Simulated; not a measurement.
# Collinear magnetic orders of SrFe2As2, part 2 of 2

Wanted: the moments of SrFe2As2 and the energy of each order that was tried.

Plane-wave spin-polarised DFT; first run at PBEsol; each input names its own settings.

So far, largest site moment (μB): step 2 (order 1, typed as ferro ++) 0.656.

## Step 3: Start 2: antiferro q=(1/2,0,1/2) +−−+

Level of this step: PBEsol; plane-wave spin-polarised DFT, collinear, default PAW files, self-consistent single point.

Wavevectors q are in fractions of the reciprocal vectors of the first cell as typed.

Now an order with opposed moments, at the same cutoff and smearing.

The cell is doubled to 10 atoms to hold this order.

The input, input.yaml:

```yaml
crystal:
  lattice:
    - [0.0, 5.5783, 12.2965]
    - [2.75875, 0.0, 6.14825]
    - [2.75875, 5.5783, 6.14825]
  atoms:
    - { symbol: Sr, position: [0.0, 0.0, 0.0] }
    - { symbol: Sr, position: [0.5, 0.0, 0.0] }
    - { symbol: Fe, position: [0.0, 0.75, 0.75], spin: 2.8 }
    - { symbol: Fe, position: [0.5, 0.75, 0.75], spin: -2.8 }
    - { symbol: Fe, position: [0.0, 0.25, 0.25], spin: -2.8 }
    - { symbol: Fe, position: [0.5, 0.25, 0.25], spin: 2.8 }
    - { symbol: As, position: [0.8612, 0.3612, 0.6388] }
    - { symbol: As, position: [0.3612, 0.3612, 0.6388] }
    - { symbol: As, position: [0.1388, 0.6388, 0.3612] }
    - { symbol: As, position: [0.6388, 0.6388, 0.3612] }
magnetization:
  spin_polarized: true
kpoints:
  mp_grid: { grid: [5, 10, 10] }
hamiltonian:
  xc: pbesol
scf:
  occupations: { method: fermi_dirac, width: 0.1 }
  lower_state_search: "off"
checkpoint:
  write: ground.run
  compress: false
  write_wavefunctions: false
  write_every: 100000
```

On the command line:

```console
> dft run input.yaml --threads 4 --pin off --max-ram 15360MiB --backend cpu --events-out ev --progress --plain --runs-dir out
```

Numbers of over 12 decimals in the logs are rounded to 6 here.

Output:

```text
basis.fft_grid_basis auto: the FFT boxes are laid along the combinations [[1, -1, -1], [0, 1, -1], [1, 0, -1]] of the cell's own vectors, 5.518, 5.578 and 6.739 Å long. The dense box has 40×40×48 points. Along the cell's own vectors, as sized, it would have 96×48×60, 3.60 times as many. basis.fft_grid_basis: typed keeps the cell's own vectors: state it where this run's energies or levels are differenced outside the engine with another run's, or held beside a run that keeps those vectors.
[...]
Crystal: 10 atoms, lattice volume = 189.233 Å³
Basis set: ecut = 420 eV, 3715 PW (Γ), FFT grids on a1−a2−a3, a2−a3, a1−a3
Bands: 94, of which v1, the nominal top of the filled ones, is band 72 counted from 1 (71 counted from 0)
Symmetry: 8 space group operations
[...]
k-points: 93 of 500
[...]
Starting moments: Σ|m| = 11.2 μB on 4 of 10 sites
Starting magnetic order: antiferromagnet; a translation exchanges its spin sublattices: spin-degenerate at every k-point
[...]
SCF iter   1: F=—  HF=-44040.103011 eV  |F-HF|=—  |Δ(HF+E_count)|=         —  Δρ=6.14e-2 (↑6.14e-2 ↓6.14e-2)  dr2=2.29e1  dr2_m=3.21e0  M=0.000 μB ∫|m|=7.881 μB  β_m=0.30  ethr=3.10e-3  ⟨swp⟩=6.5  Hψ=36067  notcnv=0  defer=294
[...]
SCF iter  15: F=-44037.629105 eV  HF=-44037.629105 eV  |F-HF|=7.59e-8  |Δ(HF+E_count)|=   9.45e-8  Δρ=4.11e-6 (↑4.11e-6 ↓4.11e-6)  dr2=8.38e-8  dr2_m=5.00e-9  M=0.000 μB ∫|m|=8.433 μB  ethr=6.94e-11  ⟨swp⟩=2.0  Hψ=25126  notcnv=0
SCF 1 converged in 15 iterations: F = -44037.629105 eV  dr2 = 8.38e-8
[...]
SCF converged after 15 iterations
Magnetization: 0.0000 μB (72.0000 up, 72.0000 down)
Absolute magnetization: 8.4447 μB (∫|ρ↑−ρ↓|, with the PAW one-centre terms)
[...]
Per-site moments (μB) at R_I (Å): [(-1.7148448015834542e-16, 1.338161), (1.7379561333223017e-16, 1.338161), (1.866296, 0.986317), (-1.866296, 0.986317), (-1.866296, 0.986317), (1.866296, 0.986317), (2.826462918203895e-17, 0.986317), (-4.6610330498162626e-17, 0.986317), (-1.6521950045179015e-16, 0.986317), (1.114207255850804e-16, 0.986317)]
Free energy (F): -44037.629105 eV
[...]
Internal energy: -44037.443458 eV  (E = F + TS)
E sigma→0 (E₀):  -44037.536282 eV
Entropy (-TS):   -0.185647 eV (-18.565 meV/atom)
Fermi energy:    12.399774 eV
[...]
```

Wall time 34 s (4 threads of Arm Neoverse V2, shared host); peak memory 2 GiB; 2.2 min of CPU time.

Site moment by atom:

```csv
atom,site moment (μB)
Sr1,0.00
Sr2,0.00
Fe3,1.87
Fe4,-1.87
Fe5,-1.87
Fe6,1.87
As7,0.00
As8,0.00
As9,0.00
As10,0.00
```

The run ends antiferromagnetic, with moments up to 1.87 μB, 41.0 meV an atom below the first run in free energy.

## Step 4: Start 3: antiferro q=(0,0,1/2) +−+−

A self-consistent run from these starting moments shows which magnetic state they lead to.

The cell is doubled to 10 atoms to hold this order.

This run holds the same structure in another cell (a 13.503 → 6.751 Å, c 8.748 → 7.846 Å, α 39.6 → 73.3°, β 25.4 → 72.9°).

input.yaml, the sections that differ from step 3:

```yaml
crystal:
  lattice:
    - [0.0, 2.78915, 6.14825]
    - [2.75875, 0.0, 6.14825]
    - [5.5175, 5.5783, 0.0]
  atoms:
    - { symbol: Sr, position: [0.0, 0.0, 0.0] }
    - { symbol: Sr, position: [0.0, 0.0, 0.5] }
    - { symbol: Fe, position: [0.75, 0.75, 0.375], spin: 2.8 }
    - { symbol: Fe, position: [0.75, 0.75, 0.875], spin: -2.8 }
    - { symbol: Fe, position: [0.25, 0.25, 0.125], spin: 2.8 }
    - { symbol: Fe, position: [0.25, 0.25, 0.625], spin: -2.8 }
    - { symbol: As, position: [0.3612, 0.3612, 0.3194] }
    - { symbol: As, position: [0.3612, 0.3612, 0.8194] }
    - { symbol: As, position: [0.6388, 0.6388, 0.1806] }
    - { symbol: As, position: [0.6388, 0.6388, 0.6806] }
kpoints:
  mp_grid: { grid: [10, 10, 5] }
# magnetization, hamiltonian, scf, checkpoint: as in step 3
```

Output:

```text
[...]
Crystal: 10 atoms, lattice volume = 189.233 Å³
Basis set: ecut = 420 eV, 3735 PW (Γ)
Bands: 94, of which v1, the nominal top of the filled ones, is band 72 counted from 1 (71 counted from 0)
Symmetry: 2 space group operations
[...]
k-points: 252 of 500
[...]
Starting moments: Σ|m| = 11.2 μB on 4 of 10 sites
[...]
Free energy (F): -44037.425987 eV
[...]
Internal energy: -44037.128748 eV  (E = F + TS)
E sigma→0 (E₀):  -44037.277367 eV
Entropy (-TS):   -0.297240 eV (-29.724 meV/atom)
Fermi energy:    12.434830 eV
[...]
[key lines of the parts left out:]
SCF converged after 18 iterations
Magnetization: 0.0000 μB (72.0000 up, 72.0000 down)
```

It took 95 s on 4 threads; peak memory 4.3 GiB.

Site moment by atom:

```csv
atom,site moment (μB)
Sr1,0.00
Sr2,0.00
Fe3,1.66
Fe4,-1.66
Fe5,1.66
Fe6,-1.66
As7,-0.02
As8,0.02
As9,-0.02
As10,0.02
```

The run ends antiferromagnetic, with moments up to 1.66 μB, 20.7 meV an atom below the first run in free energy.

## Step 5: Run 4 (antiferro +−)

A self-consistent run from these starting moments shows which magnetic state they lead to.

input.yaml, the sections that differ from step 4:

```yaml
crystal:
  lattice:
    - [0.0, 2.78915, 6.14825]
    - [2.75875, 0.0, 6.14825]
    - [2.75875, 2.78915, 0.0]
  atoms:
    - { symbol: Sr, position: [0.0, 0.0, 0.0] }
    - { symbol: Fe, position: [0.75, 0.75, 0.75], spin: 2.8 }
    - { symbol: Fe, position: [0.25, 0.25, 0.25], spin: -2.8 }
    - { symbol: As, position: [0.3612, 0.3612, 0.6388] }
    - { symbol: As, position: [0.6388, 0.6388, 0.3612] }
kpoints:
  mp_grid: { grid: [10, 10, 10] }
# magnetization, hamiltonian, scf, checkpoint: as in step 4
```

Output:

```text
[...]
Crystal: 5 atoms, lattice volume = 94.616 Å³
Basis set: ecut = 420 eV, 1889 PW (Γ)
Bands: 47, of which v1, the nominal top of the filled ones, is band 36 counted from 1 (35 counted from 0)
Symmetry: 4 space group operations
[...]
k-points: 171 of 1000 (time reversal used)
[...]
Starting moments: Σ|m| = 5.6 μB on 2 of 5 sites
[...]
Per-site moments (μB) at R_I (Å): [(-1.15749002087113e-7, 1.338161), (1.688193, 0.986317), (-1.688228, 0.986317), (6.237558905347412e-7, 0.986317), (6.237558903669313e-7, 0.986317)]
Free energy (F): -22018.707356 eV
[...]
Internal energy: -22018.547051 eV  (E = F + TS)
E sigma→0 (E₀):  -22018.627204 eV
Entropy (-TS):   -0.160305 eV (-32.061 meV/atom)
Fermi energy:    12.456500 eV
[...]
[key lines of the parts left out:]
SCF converged after 20 iterations
Magnetization: -0.0000 μB (36.0000 up, 36.0000 down)
```

Elapsed: 61 s, on 4 threads; peak memory 1.2 GiB.

The run ends antiferromagnetic, with moments up to 1.69 μB, 19.6 meV an atom below the first run in free energy.

## Step 6: Order 5, typed as antiferro q=(1/2,1/2,0) +−+−

This order needs a doubled cell of 10 atoms.

input.yaml, the sections that differ from step 5:

```yaml
crystal:
  lattice:
    - [0.0, 5.5783, 12.2965]
    - [2.75875, 2.78915, 12.2965]
    - [2.75875, 2.78915, 0.0]
  atoms:
    - { symbol: Sr, position: [0.0, 0.0, 0.0] }
    - { symbol: Sr, position: [0.5, 0.0, 0.0] }
    - { symbol: Fe, position: [0.0, 0.75, 0.75], spin: 2.8 }
    - { symbol: Fe, position: [0.5, 0.75, 0.75], spin: -2.8 }
    - { symbol: Fe, position: [0.0, 0.25, 0.25], spin: 2.8 }
    - { symbol: Fe, position: [0.5, 0.25, 0.25], spin: -2.8 }
    - { symbol: As, position: [0.0, 0.3612, 0.6388] }
    - { symbol: As, position: [0.5, 0.3612, 0.6388] }
    - { symbol: As, position: [0.0, 0.6388, 0.3612] }
    - { symbol: As, position: [0.5, 0.6388, 0.3612] }
kpoints:
  mp_grid: { grid: [5, 10, 10] }
# magnetization, hamiltonian, scf, checkpoint: as in step 5
```

Output:

```text
[...]
Crystal: 10 atoms, lattice volume = 189.233 Å³
Basis set: ecut = 420 eV, 3737 PW (Γ)
Bands: 94, of which v1, the nominal top of the filled ones, is band 72 counted from 1 (71 counted from 0)
Symmetry: 8 space group operations
[...]
k-points: 93 of 500
[...]
Starting moments: Σ|m| = 11.2 μB on 4 of 10 sites
[...]
Free energy (F): -44037.365190 eV
[...]
Internal energy: -44037.022647 eV  (E = F + TS)
E sigma→0 (E₀):  -44037.193919 eV
Entropy (-TS):   -0.342543 eV (-34.254 meV/atom)
Fermi energy:    12.433447 eV
[...]
[key lines of the parts left out:]
SCF converged after 16 iterations
Magnetization: 0.0000 μB (72.0000 up, 72.0000 down)
```

It took 37 s on 4 threads; peak memory 2.1 GiB.

The run ends antiferromagnetic, with moments up to 1.63 μB, 14.6 meV an atom below the first run in free energy.

## Step 7: Run 6 (antiferro q=(0,1/2,1/2) +−−+)

The cell is doubled to 10 atoms to hold this order.

This run holds the same structure in another cell (a 13.503 → 6.751 Å, b 12.907 → 13.478 Å, c 3.923 → 8.719 Å, α 72.3 → 25.5°, β 72.9 → 39.3°, γ 16.9 → 33.8°).

input.yaml, the sections that differ from step 6:

```yaml
crystal:
  lattice:
    - [0.0, 2.78915, 6.14825]
    - [5.5175, 0.0, 12.2965]
    - [5.5175, 2.78915, 6.14825]
  atoms:
    - { symbol: Sr, position: [0.0, 0.0, 0.0] }
    - { symbol: Sr, position: [0.0, 0.5, 0.0] }
    - { symbol: Fe, position: [0.75, 0.0, 0.75], spin: 2.8 }
    - { symbol: Fe, position: [0.75, 0.5, 0.75], spin: -2.8 }
    - { symbol: Fe, position: [0.25, 0.0, 0.25], spin: -2.8 }
    - { symbol: Fe, position: [0.25, 0.5, 0.25], spin: 2.8 }
    - { symbol: As, position: [0.3612, 0.8612, 0.6388] }
    - { symbol: As, position: [0.3612, 0.3612, 0.6388] }
    - { symbol: As, position: [0.6388, 0.1388, 0.3612] }
    - { symbol: As, position: [0.6388, 0.6388, 0.3612] }
kpoints:
  mp_grid: { grid: [10, 5, 10] }
# magnetization, hamiltonian, scf, checkpoint: as in step 6
```

Output:

```text
[...]
Crystal: 10 atoms, lattice volume = 189.233 Å³
Basis set: ecut = 420 eV, 3727 PW (Γ), FFT grids on a1−a3, −a1+a2−a3, a2−a3
Bands: 94, of which v1, the nominal top of the filled ones, is band 72 counted from 1 (71 counted from 0)
Symmetry: 8 space group operations
[...]
k-points: 93 of 500
[...]
Starting moments: Σ|m| = 11.2 μB on 4 of 10 sites
[...]
Free energy (F): -44037.609376 eV
[...]
Internal energy: -44037.419844 eV  (E = F + TS)
E sigma→0 (E₀):  -44037.514610 eV
Entropy (-TS):   -0.189531 eV (-18.953 meV/atom)
Fermi energy:    12.403983 eV
[...]
[key lines of the parts left out:]
SCF converged after 19 iterations
Magnetization: 0.0000 μB (72.0000 up, 72.0000 down)
```

The job ended after 47 s (4 threads; peak memory 2 GiB; 3.1 min of CPU time).

The run ends antiferromagnetic, with moments up to 1.88 μB, 39.1 meV an atom below the first run in free energy.

## Step 8: The states side by side

Lowest of the starts tried; no proof of the ground state. Ranking, by row:

```csv
typed order,final state,order kept,energy over the lowest (meV an atom),energy (meV a magnetic atom),largest moment (μB),net moment (μB a cell),atoms
"antiferro q=(1/2,0,1/2) +--+",antiferromagnetic,yes,0,0,1.866,0,10
"antiferro q=(0,1/2,1/2) +--+",antiferromagnetic,yes,1.973,4.932,1.882,0,10
"antiferro q=(0,0,1/2) +-+-",antiferromagnetic,yes,20.31,50.78,1.662,0,10
antiferro +-,antiferromagnetic,yes,21.44,53.6,1.688,0,5
"antiferro q=(1/2,1/2,0) +-+-",antiferromagnetic,yes,26.39,65.98,1.633,0,10
ferro ++,ferromagnetic,yes,41.03,102.6,0.656,1.273,5
```

## Step 9: What came out

```json
{"lowest state found": "antiferromagnetic (typed antiferro q=(1/2,0,1/2) +−−+)", "largest site moment in that state": "1.87 μB", "net moment a cell in that state": "0 μB", "next state": "antiferromagnetic, 4.93 meV a magnetic atom higher"}
```

In words: Of the runs that finished, the antiferromagnetic state from the start «antiferro q=(1/2,0,1/2) +−−+» lies lowest, with moments up to 1.87 μB, 4.9 meV a magnetic atom below the next, another antiferromagnetic state. The moment on Fe2 and its copies runs from 0.66 to 1.88 μB over the orders, so it hangs on the order, and a model of rigid spins is rough.

**Limits.** Only free energies at a smearing of 0.1 eV are compared; with states at the Fermi level the differences shift at zero width. Only 6 distinct collinear end states were compared; further patterns, canted and longer-period orders are not in the ranking. Computed site moments are spin alone, inside a sphere; measured ones hold the orbital part as well. The cell is a database entry; whether it is the phase that this substance takes at low temperature was not checked, so the results belong to this structure alone. The program's own search for lower states was off in the run that this rests on.

Computed beside measured:

| quantity | measured | PBEsol |
| --- | --- | --- |
| moment (Fe) (μB) | 0.94 | 1.87 (+98.5 %) |

Measured values from arxiv:1003.1571 (2010).

**Verdict.** The moment is off by +98.5 %. No cell relaxation is part of this session.

[Logs and program files are shortened in this print: banners, set-up blocks, solver, clock and traceback lines can be left out without a mark of their own.]

[Logs are printed without paths, hosts, clocks, repeated set-up lines and the standing remarks that a program may print on its own settings, such as how far it seeks lower states.]

[Hosts, paths, dates, database ids (printed as entryN), source tags and the programs' standing remarks are cut or masked in the printed files.]

[Where a cell is said to come from a database of computed structures, the database is the Materials Project.]
